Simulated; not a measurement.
System: HfO2 (Fm-3m), space group Fm-3m.

Symmetry: Fm-3m, No. 225, cubic system. Conventional cell: a = 5.051 Å, b = 5.051 Å, c = 5.051 Å, α = 90.00°, β = 90.00°, γ = 90.00°. Hf has 8 O at 2.19 Å nearest. Nearest to O lie 4 Hf at 2.19 Å. Farther neighbours and most contacts between anions are not listed.

```
Hf O
1.0
     0.00000    2.52563    2.52563
     2.52563    0.00000    2.52563
     2.52563    2.52563    0.00000
Hf O
1 2
Direct
  0.00000 0.00000 0.00000
  0.25000 0.25000 0.25000
  0.75000 0.75000 0.75000
```

Computed with an electronic-structure code: DFT LDA, scalar-relativistic, plane waves, PAW; PAW set soft_1. Settings: cutoff 420 eV, 8×8×8 k-mesh, 4×4×4 q-mesh, fixed occupations, volume 1.03 of the rest volume, PAW set soft 1. Spin-orbit coupling is left out, which can matter for the heavy elements here. The PAW files were made for PBE and serve the other functionals too.

Q: What does the calculation give for the static dielectric tensor (ions relaxed, fixed cell)?

Cubic symmetry reduces a second-rank tensor to one number. Polar modes add to the electronic screening, so the static value lies above ε∞ (5.41 on average), here by 37.06. The static dielectric tensor (ions relaxed, fixed cell) is isotropic, 42.47.

Static dielectric tensor (ions relaxed, fixed cell):

```
42.47  0.00  0.00
 0.00 42.47  0.00
 0.00  0.00 42.47
```

Run time: 94 s on 4 threads of Arm Neoverse V2, shared host (DFPT phonons, LDA, HfO2, 3 atoms, k-mesh 8×8×8, cutoff 420 eV, q-mesh 4×4×4).

[Logs are printed without paths, hosts, clocks, repeated set-up lines and the standing remarks that a program may print on its own settings, such as how far it seeks lower states.]

[Hosts, paths, dates, database ids (printed as entryN), source tags and the programs' standing remarks are cut or masked in the printed files.]
